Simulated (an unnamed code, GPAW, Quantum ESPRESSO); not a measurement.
# Monolayer T-TiS2: surface electronic structure

Aim: the bands that angle-resolved photoemission would see on monolayer T-TiS2, and the vacuum level.

Method: DFT, PBEsol, plane-wave PAW, default files, scalar-relativistic, in the first sound run; inputs show where later runs differ, in the unnamed code, Quantum ESPRESSO 7.5 and GPAW 26.7.0.

The database entry behind the starting cell is an old determination (1949), so it need not match the best structure at ambient conditions.

## 1. The starting structure

The structure is trigonal, space group P-3m1 (No. 164). Conventional cell: a = 3.412 Å, b = 3.412 Å, c = 5.695 Å, α = 90.00°, β = 90.00°, γ = 120.00°. Nearest to Ti lie 6 S at 2.43 Å. Nearest to S lie 3 Ti at 2.43 Å. Farther neighbours and most contacts between anions are not listed.

## 2. The crystal that the slab is cut from

The crystal itself, as given and without relaxation, is the reference for what the surface changes.

Input file input.yaml:

```yaml
crystal:
  lattice:
    - [3.412, 0.0, 0.0]
    - [-1.706, 2.9548786777, 0.0]
    - [0.0, 0.0, 5.695]
  atoms:
    - { symbol: Ti, position: [0.0, 0.0, 0.0] }
    - { symbol: S, position: [0.6666666667, 0.3333333333, 0.75] }
    - { symbol: S, position: [0.3333333333, 0.6666666667, 0.25] }
kpoints:
  mp_grid: { grid: [12, 12, 6] }
scf:
  occupations: { method: fermi_dirac, width: 0.02 }
  n_extra_bands: 12
hamiltonian:
  xc: pbesol
  pseudopotentials: { kind: paw }
output:
  forces: true
  stress: true
  efg: { contact_densities: true }
  dos:
    projected: true
    de: 0.05
    e_range: [-30, 12]
    nscf_kmesh: { grid: [12, 12, 8] }
```

Run with:

```bash
$ dft run input.yaml --threads 4 --pin off --max-ram 12288MiB --backend cpu --events-out ev --progress --plain --runs-dir out
```

Numbers of over 12 decimals in the logs are rounded to 6 here.

What it wrote:

```text
scf.n_extra_bands = 12 over 12 filled bands (N_el = 24.0): the run solves 24 bands
Engine: dft, x86_64-unknown-linux-gnu
Pseudopotentials: kind: paw
Pseudopotential: Ti, paw, valence charge 12, recommended cutoff 420 eV (normal), Ti.paw
Pseudopotential: S, paw, valence charge 6, recommended cutoff 420 eV (normal), S.paw
Functional definition: PBEsol
  exchange = pbesol_x
  correlation = pbesol_c
Crystal: 3 atoms, lattice volume = 57.417 Å³
Basis set: ecut = 420 eV, 1123 PW (Γ), exchange–correlation on 48×48×80 points (8 copies of the dense FFT grid, shifted against one another)
Bands: 24, of which v1, the nominal top of the filled ones, is band 12 counted from 1 (11 counted from 0)
Symmetry: 12 space group operations
Space group: P-3m1 (ITA 164), of the structure as read, at distance tolerance 3.9e-5 Å
k-points: 100 of 864
Non-local potential: Ti, projectors of the file, l = 0: 3, l = 1: 2, l = 2: 3, l = 3: 1
Non-local potential: S, projectors of the file, l = 0: 2, l = 1: 2, l = 2: 2
PAW form: soft (Blöchl's): semilocal exchange-correlation on the pseudo side does not see the compensation charge
PAW frozen core: Ti, regenerated for the run's functional, and the local potential with it (the file was generated under x = pbe(κ = 0.804, μ = 0.219515), c = pbe(β = 0.066725))
PAW frozen core: S, regenerated for the run's functional, and the local potential with it (the file was generated under x = pbe(κ = 0.804, μ = 0.219515), c = pbe(β = 0.066725))
PAW one-centre angular grid: Ti, 590 points (default); XC on 64 Gauss nodes
PAW one-centre angular grid: S, 110 points (default); XC on 64 Gauss nodes
Initial density: superposition of atomic densities (neutral atoms: chi_scale 0, normalization atom), corrected by the library's trained network
Initial wavefunctions: pseudopotential atomic-orbital guess
Functional: x = pbesol(κ = 0.804, μ = 0.123457), c = pbesol(β = 0.046)
SCF iter   1: F=—  HF=-4247.724565 eV  |F-HF|=—  |Δ(HF+E_count)|=         —  Δρ=4.54e-3  dr2=1.30e-2  ethr=1.77e-3  ⟨swp⟩=5.8  Hψ=11739  notcnv=0  defer=46
preconditioner: auto → Kerker (q_TF=auto, 2.359 Å⁻¹)  [metal: Δε(μ)=0.011 eV  Ē_g=11.664 eV  σ=0.020 eV  W_gap=0.14  n_scr=10 (ndim 8)  ℏωp=19.6 eV  f_vac=0.009  D(μ)=0.76/eV (n_scr^D=2)]
SCF iter   2: F=—  HF=-4247.721719 eV  |F-HF|=—  |Δ(HF+E_count)|=   2.85e-3  Δρ=2.66e-3  dr2=5.37e-3  ethr=5.41e-5  ⟨swp⟩=2.0  Hψ=3724  notcnv=0  defer=675
SCF iter   3: F=—  HF=-4247.720628 eV  |F-HF|=—  |Δ(HF+E_count)|=   1.09e-3  Δρ=5.96e-4  dr2=2.69e-4  ethr=2.24e-5  ⟨swp⟩=2.0  Hψ=2962  notcnv=0  defer=675
SCF iter   4: F=—  HF=-4247.720649 eV  |F-HF|=—  |Δ(HF+E_count)|=   2.03e-5  Δρ=1.82e-4  dr2=3.14e-5  ethr=1.12e-6  ⟨swp⟩=2.0  Hψ=2526  notcnv=0  defer=675
SCF iter   5: F=—  HF=-4247.720650 eV  |F-HF|=—  |Δ(HF+E_count)|=   1.13e-6  Δρ=4.76e-5  dr2=5.47e-6  ethr=1.31e-7  ⟨swp⟩=2.1  Hψ=2324  notcnv=0  defer=675
SCF iter   6: F=—  HF=-4247.720651 eV  |F-HF|=—  |Δ(HF+E_count)|=   7.73e-7  Δρ=2.01e-5  dr2=9.76e-7  ethr=2.28e-8  ⟨swp⟩=2.6  Hψ=2264  notcnv=0  defer=675
SCF iter   7: F=-4247.720651 eV  HF=-4247.720651 eV  |F-HF|=6.62e-10  |Δ(HF+E_count)|=   7.92e-9  Δρ=3.77e-6  dr2=1.35e-8  ethr=4.17e-10  ⟨swp⟩=7.5  Hψ=11792  notcnv=0
SCF 1 converged in 7 iterations: F = -4247.720651 eV  dr2 = 1.35e-8
  greatest PAW one-centre occupation: 0.999 electrons in one spin orbital (limit 2), on the Ti atom at site 0 (counted from 0), in its partial waves of l = 0
NSCF: frozen V_eff on 131 k-points
SCF converged after 7 iterations
Free energy (F): -4247.720651 eV
Harris-Foulkes:  -4247.720651 eV  (|F-HF|=6.62e-10)
Internal energy: -4247.719756 eV  (E = F + TS)
E sigma→0 (E₀):  -4247.720203 eV
Entropy (-TS):   -0.000895 eV (-0.298 meV/atom)
Fermi energy:    7.711776 eV
--- Per-component energies (eV) ---
  E_band       = -215.432683
  E_kinetic    = 483.720808
  E_local      = -1567.925617  (includes V_loc(G=0)·N_el)
  E_nonlocal   = 64.320691
  E_hartree    = 639.582997
  E_xc         = -289.200834
  E_vxc        = -296.577102  (∫ρ·V_xc dr)
  E_paw        = -2189.379744  (= ΣΔE_a)
  E_vpaw       = -178.139416  (= ΣTr[D̂ρ^β])
  E_aug_tail   = 0.000126  (compensation charges beyond the density's cutoff)
  E_ewald      = -1389.101467
  E_core_change = 0.263283  (= ΣΔE_core)
  E_smearing   = -0.000895  (= −TS)
  E_closure    = -0.000000  (closes the sum)
  Σ components = -4247.720651   (vs F -4247.720651, Δ=0.00e0)
--- Forces (eV/Å), atoms counted from 1 ---
  atom   1  Ti    -0.00000000     0.00000000     0.00000000
  atom   2  S      0.00000000    -0.00000000     0.28227699
  atom   3  S     -0.00000000     0.00000000    -0.28227699
  max |Σ_I F_I| component: 1.85e-17 eV/Å
--- Stress (GPa, compression-positive) ---
       -4.043500       0.000000       0.000000
        0.000000      -4.043500      -0.000000
        0.000000      -0.000000      -2.561441
  P = ⅓ Tr σ = -3.5495 GPa (-35.495 kbar)
--- PAW observables at the nuclei: V_zz in 10²¹ V/m², potentials from the cell's mean, atoms counted from 1 ---
  atom   1  Ti V_zz =    -2.082536   η = 0.0000   by run symmetry: allowed
            electrostatic potential = -2524.846431 V   contact ρ = 56639.818500 e/Å³
  atom   2  S  V_zz =    -1.069245   η = 0.0000   by run symmetry: allowed
            electrostatic potential = -1633.624057 V   contact ρ = 19702.946330 e/Å³
  atom   3  S  V_zz =    -1.069245   η = 0.0000   by run symmetry: allowed
            electrostatic potential = -1633.624057 V   contact ρ = 19702.946330 e/Å³
--- Band table (eV; the first three rows and the last of 100) ---
  k-point 0: bands = [... 8 lower, 4.9536, 7.7116, 7.8111, 7.8111, 8.1912, 8.1912, 8.5942, 11.1839, ... 8 higher]
  k-point 1: bands = [... 8 lower, 4.9646, 7.0613, 7.7644, 7.7644, 8.1871, 8.1871, 8.8889, 11.2602, ... 8 higher]
  k-point 2: bands = [... 8 lower, 4.9872, 5.9705, 7.6753, 7.6753, 8.1775, 8.1775, 9.1302, 11.4136, ... 8 higher]
  k-point 99: bands = [... 8 lower, 3.8726, 4.6646, 5.5340, 5.5340, 8.8676, 9.1666, 9.1666, 11.3775, ... 8 higher]
```

The job ended after 5 s (4 threads of Intel Xeon Platinum 8375C at 2.90GHz (Ice Lake), shared host; peak memory 0.49 GiB; 14 s of CPU time).

The column dr2 measures how far the density is from self-consistency, as an energy; F and HF (Harris–Foulkes) agree once it is small.

This step gave:

```
free energy                                    : -4247.7207 eV
energy at zero smearing                        : -4247.7202 eV
smearing term TS                               : 8.95e-4 eV
Fermi energy                                   : 7.712 eV
symmetry operations                            : 12
pressure                                       : -3.549 GPa
zero of energy                                 : Fermi level
share of occupied states in no projected shell : 0.0096 of the occupied states in the window
DOS at the Fermi level                         : 0.2128 states/eV/cell
```

Maxima picked by a test of local sharpness, so broad peaks and shoulders can be missing; peaks within 0.45 eV of a curve's cut are left out. Valence peaks, by row:

| photon energy (eV) | binding energy (eV) | height (% of the maximum within 13 eV) | main shell | its share (%) |
| --- | --- | --- | --- | --- |
| 21.2 | 4.4 | 45.78 | S 3p | 60.5 |
| 21.2 | 2.7 | 100 | Ti 3d | 58.65 |
| 150 | 12 | 39.78 | S 3s | 79.14 |
| 150 | 4.35 | 48.03 | S 3p | 63.89 |
| 150 | 2.7 | 100 | Ti 3d | 53.22 |
| 150 | 1.7 | 46.39 | S 3p | 65.92 |
| 1487 | 12 | 100 | S 3s | 97.63 |
| 1487 | 4.35 | 30.48 | S 3p | 81.91 |
| 1487 | 2.75 | 47.46 | S 3p | 78.74 |
| 1487 | 1.65 | 29.32 | S 3p | 85.49 |
| 2984 | 12 | 100 | S 3s | 98.4 |
| 2984 | 4.35 | 18.44 | S 3p | 76.97 |
| 2984 | 2.75 | 26.89 | S 3p | 79.02 |
| 2984 | 1.65 | 17.25 | S 3p | 82.61 |
| 5950 | 12 | 100 | S 3s | 98.63 |
| 5950 | 4.4 | 11.82 | S 3p | 66.56 |
| 5950 | 2.75 | 16.02 | S 3p | 73.67 |

Recipe: projected DOS times atomic cross section and asymmetry factor (unpolarised light, 45° from the beam), occupied states only, Fermi edge at 300 K, a Lorentzian width of 0.2 eV growing by 0.03 eV per eV of binding energy, and a resolution of 0.15 eV. Curves are cut 10 eV under the photon energy, above any shell that the free atom's threshold puts out of reach, or at the lower edge of the window: 10.9 eV at 21.2 eV, 15.2 eV at 150 eV, 15.2 eV at 1486.7 eV, 15.2 eV at 2984.3 eV and 15.2 eV at 5950 eV. Matrix elements of the solid and inelastic losses aren't modelled, nor non-dipole terms, which matter above 3 keV.

Share of each shell in the spectrum's area (%), by photon energy:

| shell | 21.2 eV | 150 eV | 1486.7 eV | 2984.3 eV | 5950 eV |
| --- | --- | --- | --- | --- | --- |
| Ti 4s | 0.1 | 0.5 | 2.0 | 2.9 | 3.8 |
| Ti 3d | 45.7 | 35.5 | 4.6 | 1.8 | 0.7 |
| S 3s | 0.0 | 16.7 | 53.5 | 67.1 | 77.5 |
| S 3p | 54.1 | 47.2 | 39.7 | 28.0 | 17.9 |

At this lattice the functional leaves a pressure of -3.5 GPa, which narrows the bands against the functional's own equilibrium. At the Fermi level the DOS is 0.21 states/eV a cell, and on the broadened curves Ti 3d holds 53 % of the total there.

## 3. Relaxation

System of this step: TiS2. The cell holds 3 atoms: 2 S and 1 Ti. Cell: a = 3.412 Å, b = 3.412 Å, c = 17.848 Å, α = 90.0°, β = 90.0°, γ = 120.0°. It derives from TiS2. How the cell was made: sheets cut from a layered crystal; 1 sheet. Regions: L1, 1 atom (1 S); L2, 1 atom (1 Ti); L3, 1 atom (1 S). Vacuum lies along c.

The cut or typed positions aren't at rest, and spectra shift with geometry, so the relaxation comes first. A dispersion term is on.

Input file input.yaml:

```yaml
crystal:
  lattice:
    - [3.412, 0.0, 0.0]
    - [-1.706, 2.954878678, 0.0]
    - [0.0, 0.0, 17.8475]
  atoms:
    - { symbol: S, position: [0.333333333, 0.666666667, 0.579773077] }
    - { symbol: Ti, position: [0.0, 0.0, 0.5] }
    - { symbol: S, position: [0.666666667, 0.333333333, 0.420226923] }
kpoints:
  mp_grid: { grid: [6, 6, 1] }
scf:
  occupations: { method: fermi_dirac, width: 0.02 }
  n_extra_bands: 8
hamiltonian:
  xc: pbesol
  pseudopotentials: { kind: paw }
  dispersion: d3bj
output:
  forces: true
  write_potential: true
  volumetric_format: []
relax:
  f_tol: 0.03
  max_steps: 45
```

What it wrote:

```text
[...]
Crystal: 3 atoms, lattice volume = 179.939 Å³
Basis set: ecut = 420 eV, 3551 PW (Γ), exchange–correlation on 48×48×240 points (8 copies of the dense FFT grid, shifted against one another)
Bands: 20, of which v1, the nominal top of the filled ones, is band 12 counted from 1 (11 counted from 0)
Symmetry: 12 space group operations
[...]
k-points: 7 of 36
[...]
SCF iter   1: F=—  HF=-4248.245623 eV  |F-HF|=—  |Δ(HF+E_count)|=         —  Δρ=2.89e-3  dr2=1.89e-2  ethr=1.77e-3  ⟨swp⟩=8.7  Hψ=913  notcnv=0
[...]
SCF iter   6: F=-4248.242990 eV  HF=-4248.242990 eV  |F-HF|=7.00e-8  |Δ(HF+E_count)|=   3.85e-7  Δρ=5.27e-6  dr2=4.98e-8  ethr=8.06e-9  ⟨swp⟩=9.1  Hψ=923  notcnv=0
SCF 1 converged in 6 iterations: F = -4248.242990 eV  dr2 = 4.98e-8
[...]
relax step   1: F+E_penalty+E_count = -4248.24299036 eV  Δ(F+E_penalty+E_count) = +0.000e0 eV  max|allowed force component| = 3.231e-1 eV/Å  Δτ_max = 0.0000 Å  (6 SCF iters, dr2 threshold 2.25e-5 eV, accepted)
[...]
iter 1 solved again at ethr=1.83e-5 eV; its pass at ethr=3.10e-3 eV (dr2=4.38e-3 eV) is discarded
[...]
SCF iter   4: F=-4248.252803 eV  HF=-4248.252806 eV  |F-HF|=2.53e-6  |Δ(HF+E_count)|=   7.41e-7  Δρ=5.12e-5  dr2=5.57e-6  ethr=2.72e-8  ⟨swp⟩=12.4  Hψ=1146  notcnv=0
SCF 2 converged in 4 iterations: F = -4248.252803 eV  dr2 = 5.57e-6
relax step   2: F+E_penalty+E_count = -4248.25280316 eV  Δ(F+E_penalty+E_count) = -9.813e-3 eV  max|allowed force component| = 2.827e-2 eV/Å  Δτ_max = 0.0328 Å  (4 SCF iters, dr2 threshold 6.52e-6 eV, accepted)
[...]
SCF iter   3: F=-4248.252807 eV  HF=-4248.252807 eV  |F-HF|=2.19e-7  |Δ(HF+E_count)|=   2.17e-7  Δρ=5.85e-6  dr2=6.24e-8  ethr=4.17e-10  ⟨swp⟩=9.0  Hψ=944  notcnv=0
SCF 3 converged in 3 iterations: F = -4248.252807 eV  dr2 = 6.24e-8
relax step   3: F+E_penalty+E_count = -4248.25280693 eV  Δ(F+E_penalty+E_count) = -3.769e-6 eV  max|allowed force component| = 2.840e-2 eV/Å  Δτ_max = 0.0000 Å  (3 SCF iters, accepted)
NSCF: frozen V_eff on 7 k-points
the band table was solved once a step of the walk had ended and its energy, with any forces and stress, was formed, with the checks that follow a solve (1264 applications of the Hamiltonian). They found nothing against the state; the energy, forces and stress were not computed again (output.eigenvalues in the input reference)
WARN: The input density's exchange-correlation potential varies sharply where the density is thin. Do not read a vacuum level from v_tot or v_xc, or from such a field of the output density. On a cell that repeats whose density bears no net charge and no dipole along the vacuum's axis use v_es (v_loc + v_h of the components); under efield.dipole_correction with no amplitude use v_es + v_field, which holds any external [...]
SCF converged after 3 iterations
Free energy (F): -4248.252807 eV
[...]
Internal energy: -4248.250155 eV  (E = F + TS)
E sigma→0 (E₀):  -4248.251481 eV
Entropy (-TS):   -0.002652 eV (-0.884 meV/atom)
Fermi energy:    -1.449631 eV
[...]
--- Forces (eV/Å), atoms counted from 1 ---
  atom   1  S      0.00000000    -0.00000000     0.02839762
  atom   2  Ti     0.00000000     0.00000000     0.00000000
  atom   3  S      0.00000000     0.00000000    -0.02839762
  max |Σ_I F_I| component: 4.63e-18 eV/Å
--- Band table (eV; the first three rows and the last of 7) ---
  k-point 0: bands = [... 8 lower, -4.3859, -2.8375, -1.4735, -1.4735, -1.0985, -1.0985, -0.3567, 2.2675, ... 4 higher]
  k-point 1: bands = [... 8 lower, -4.2753, -3.3275, -2.3979, -2.3727, -0.9546, -0.2513, 0.0668, 1.4947, ... 4 higher]
  k-point 2: bands = [... 8 lower, -4.7332, -4.2056, -2.9192, -2.8715, -1.2730, 0.0121, 0.3278, 1.9281, ... 4 higher]
  k-point 6: bands = [... 8 lower, -5.5914, -4.1278, -3.8709, -3.8709, -0.4578, 0.1338, 0.1338, 1.7968, ... 4 higher]
--- Relaxed structure (3 steps of the walk, 3 accepted, 0 SCFs on fresh bases) ---
  F+E_penalty+E_count = -4248.25280693 eV   max|allowed force component| = 2.840e-2 eV/Å
  atoms:
    - { symbol: S, position: [0.333333, 0.666667, 0.577936] }
    - { symbol: Ti, position: [0, 0, 0.5] }
    - { symbol: S, position: [0.666667, 0.333333, 0.422064] }
```

Elapsed: 1.6 s, on 4 threads; peak memory 0.51 GiB; 5 s of CPU time.

The steps of the relaxation:

| step | energy less that of the first step (eV) | largest force component (eV/Å) |
| --- | --- | --- |
| 1 | 0.0000 | 0.3231 |
| 2 | -0.0098 | 0.0283 |
| 3 | -0.0098 | 0.0284 |

Forces are held to the 12 operations that the run works with; a distortion that breaks them can't arise in this run.

The atoms that moved most (Å):

| atom | dx | dy | dz | length |
| --- | --- | --- | --- | --- |
| S1 | 0.000 | 0.000 | -0.033 | 0.033 |
| S3 | 0.000 | 0.000 | 0.033 | 0.033 |

The relaxed structure:

```xyz
3
Lattice="3.4120 0.0000 0.0000 -1.7060 2.9549 0.0000 0.0000 0.0000 17.8475" Properties=species:S:1:pos:R:3
S     0.0000    1.9699   10.3147
Ti    0.0000    0.0000    8.9238
S     1.7060    0.9850    7.5328
```

A gap read on the k-mesh alone can miss the band edges.

Numbers from this step:

```yaml
free_energy: -4248.2528 eV
energy_at_zero_smearing: -4248.2515 eV
smearing_term_ts: 0.002652 eV
fermi_energy: -1.450 eV
gap_on_the_k_mesh: 0.05780 eV
ionisation_potential_upper_face: 5.791 eV
upper_vacuum_level_less_the_lowest_empty_level_kohn_sham_affinity: 5.733 eV
ionisation_potential_lower_face: 5.791 eV
```

The relaxation ends 3.3 meV an atom lower, with a largest force component of 0.028 eV/Å.

## 4. Layer-resolved bands, DOS and potential

The main run: bands along the zone's path, the projected DOS and the planar potential.

Input file input.yaml:

```yaml
crystal:
  lattice:
    - [3.4120000002, 0.0, 0.0]
    - [-1.7060000001, 2.9548786779, 0.0]
    - [0.0, 0.0, 17.8475]
  atoms:
    - { symbol: S, position: [0.3333333333, 0.6666666667, 0.5779361553] }
    - { symbol: Ti, position: [0.0, 0.0, 0.5] }
    - { symbol: S, position: [0.6666666667, 0.3333333333, 0.4220638447] }
kpoints:
  mp_grid: { grid: [12, 12, 1] }
scf:
  occupations: { method: fermi_dirac, width: 0.02 }
  n_extra_bands: 8
hamiltonian:
  xc: pbesol
  pseudopotentials: { kind: paw }
output:
  forces: true
  write_potential: true
  volumetric_format: []
  efg: { contact_densities: true }
  dos:
    projected: true
    de: 0.05
    e_range: [-30, 12]
    method: { smearing: { sigma: 0.12, scheme: gaussian } }
  eigenstates:
    kpoints:
      - [0.33333333, 0.33333333, 0.0]
      - [0.31666667, 0.31666667, 0.0]
      - [0.3, 0.3, 0.0]
      - [0.28333333, 0.28333333, 0.0]
      - [0.26666667, 0.26666667, 0.0]
      - [0.25, 0.25, 0.0]
      # [... 40 more points ...]
      - [0.36666667, 0.26666667, 0.0]
      - [0.35, 0.3, 0.0]
    e_range: [-8.0, 6.0]
    unfold:
      supercell_matrix: [[1, 0, 0], [0, 1, 0], [0, 0, 1]]
      layers:
        axis: 3
        edges: [0.197943, 0.441548, 0.466382, 0.533618, 0.558452, 0.802057]
```

What it wrote:

```text
[...]
Crystal: 3 atoms, lattice volume = 179.939 Å³
Basis set: ecut = 420 eV, 3551 PW (Γ), exchange–correlation on 48×48×240 points (8 copies of the dense FFT grid, shifted against one another)
Bands: 20, of which v1, the nominal top of the filled ones, is band 12 counted from 1 (11 counted from 0)
Symmetry: 12 space group operations
[...]
k-points: 19 of 144
[...]
SCF iter   1: F=—  HF=-4247.667341 eV  |F-HF|=—  |Δ(HF+E_count)|=         —  Δρ=2.61e-3  dr2=1.20e-2  ethr=1.77e-3  ⟨swp⟩=8.9  Hψ=2558  notcnv=0  defer=2
[...]
SCF iter   7: F=-4247.665606 eV  HF=-4247.665606 eV  |F-HF|=2.79e-8  |Δ(HF+E_count)|=   2.58e-7  Δρ=2.09e-6  dr2=8.69e-9  ethr=4.17e-10  ⟨swp⟩=18.2  Hψ=3172  notcnv=0
SCF 1 converged in 7 iterations: F = -4247.665606 eV  dr2 = 8.69e-9
[...]
SCF converged after 7 iterations
Free energy (F): -4247.665606 eV
[...]
Internal energy: -4247.664912 eV  (E = F + TS)
E sigma→0 (E₀):  -4247.665259 eV
Entropy (-TS):   -0.000694 eV (-0.231 meV/atom)
Fermi energy:    -1.448701 eV
[...]
--- Forces (eV/Å), atoms counted from 1 ---
  atom   1  S      0.00000000    -0.00000000     0.06168312
  atom   2  Ti    -0.00000000     0.00000000     0.00000000
  atom   3  S     -0.00000000     0.00000000    -0.06168312
  max |Σ_I F_I| component: 6.94e-18 eV/Å
[...]
atom   1  S  V_zz =    -2.230783   η = 0.0000   by run symmetry: allowed
            electrostatic potential = -1624.046406 V   contact ρ = 19702.336234 e/Å³
  atom   2  Ti V_zz =    -1.926121   η = 0.0000   by run symmetry: allowed
            electrostatic potential = -2515.166381 V   contact ρ = 56640.289645 e/Å³
  atom   3  S  V_zz =    -2.230783   η = 0.0000   by run symmetry: allowed
            electrostatic potential = -1624.046406 V   contact ρ = 19702.336234 e/Å³
--- Band table (eV; the first three rows and the last of 19) ---
  k-point 0: bands = [... 8 lower, -4.3819, -2.8396, -1.4759, -1.4759, -1.0864, -1.0864, -0.3454, 2.2729, ... 4 higher]
  k-point 1: bands = [... 8 lower, -4.3496, -2.6346, -2.1973, -1.8990, -0.8933, -0.6774, -0.1900, 1.9523, ... 4 higher]
  k-point 2: bands = [... 8 lower, -4.2715, -3.3263, -2.3958, -2.3746, -0.9443, -0.2432, 0.0769, 1.5019, ... 4 higher]
  k-point 18: bands = [... 8 lower, -5.5906, -4.1284, -3.8701, -3.8701, -0.4439, 0.1441, 0.1441, 1.8061, ... 4 higher]
```

Wall time 3.1 s (4 threads); peak memory 0.58 GiB; 10 s of CPU time.

This step gave:

```
free energy                                                         : -4247.6656 eV
energy at zero smearing                                             : -4247.6653 eV
smearing term TS                                                    : 6.94e-4 eV
Fermi energy                                                        : -1.449 eV
gap on the k-mesh                                                   : 0.06963 eV
zero of energy                                                      : valence-band maximum
share of occupied states in no projected shell                      : 0.0097 of the occupied states in the window
ionisation potential, upper face                                    : 5.793 eV
upper vacuum level less the lowest empty level (Kohn–Sham affinity) : 5.723 eV
ionisation potential, lower face                                    : 5.793 eV
```

(Continued in part 2 of 7.)

[Logs are printed without paths, hosts, clocks, repeated set-up lines and the standing remarks that a program may print on its own settings, such as how far it seeks lower states.]

[Hosts, paths, dates, database ids (printed as entryN), source tags and the programs' standing remarks are cut or masked in the printed files.]

[Maps of the electrostatic potential energy from the unnamed code leave out the sawtooth potential of an applied field or a dipole correction, so their vacuum need not be flat; work functions include it.]
